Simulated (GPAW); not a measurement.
Two runs on RbCl (Fm-3m).

```cif
data_structure
_symmetry_space_group_name_H-M 'P 1'
_symmetry_Int_Tables_number 1
_cell_length_a 4.6521
_cell_length_b 4.6521
_cell_length_c 4.6521
_cell_angle_alpha 60.000
_cell_angle_beta 60.000
_cell_angle_gamma 60.000
_cell_volume 71.19
loop_
_atom_site_label
_atom_site_type_symbol
_atom_site_fract_x
_atom_site_fract_y
_atom_site_fract_z
_atom_site_occupancy
Rb1 Rb 0.00000 0.00000 0.00000 1
Cl2 Cl 0.50000 0.50000 0.50000 1
```

The cell and positions come from the Crystallography Open Database and are kept as given unless a step says otherwise.

The first (GPAW, G0W0 on PBE, PAW, 4×4×4 mesh, 374 bands, screening to 175 eV, Godby-Needs plasmon pole) moved the gap on the mesh from 5.01 eV to 7.70 eV.

Q: What gap does the second give (GPAW, G0W0 on PBE, PAW, 4×4×4 mesh, 374 bands, screening to 175 eV, multipole)?

7.69 eV, that is −0.02 eV from the first. These two treatments agree here; that need not hold for other pole counts or grids.

These stock PAW sets were not made for GW.

In the G0W0 run levels were corrected at 1 k point alone, so a gap called «on the mesh» is the least over those, and an edge elsewhere would be missed.

Measured cost of this study's runs, whether or not they are used above (GPAW, PBE, RbCl, 2 atoms, k-mesh 4×4×4, cutoff 450 eV), all on 4 MPI ranks of Arm Neoverse V2, shared host:

| run | bands | screening cutoff | frequencies | wall time |
| --- | --- | --- | --- | --- |
| states at fixed density | 384 | – | – | 11 s |
| G0W0 | 374 | 175 eV | plasmon pole | 2.2 min |
| G0W0 | 374 | 175 eV | – | 9.6 min |

Each time is that of one step. Some steps read the files of earlier runs, which need not all be listed here.

[Paths, hosts, dates, memory and timing lines, banners, echoed tables and standing remarks are left out of the program output.]

[Logs are printed without paths, hosts, clocks, repeated set-up lines and the standing remarks that a program may print on its own settings, such as how far it seeks lower states.]

[Runs of the session that timed out or met a known fault of the program may be left out.]

[Hosts, paths, dates, database ids (printed as entryN), source tags and the programs' standing remarks are cut or masked in the printed files.]
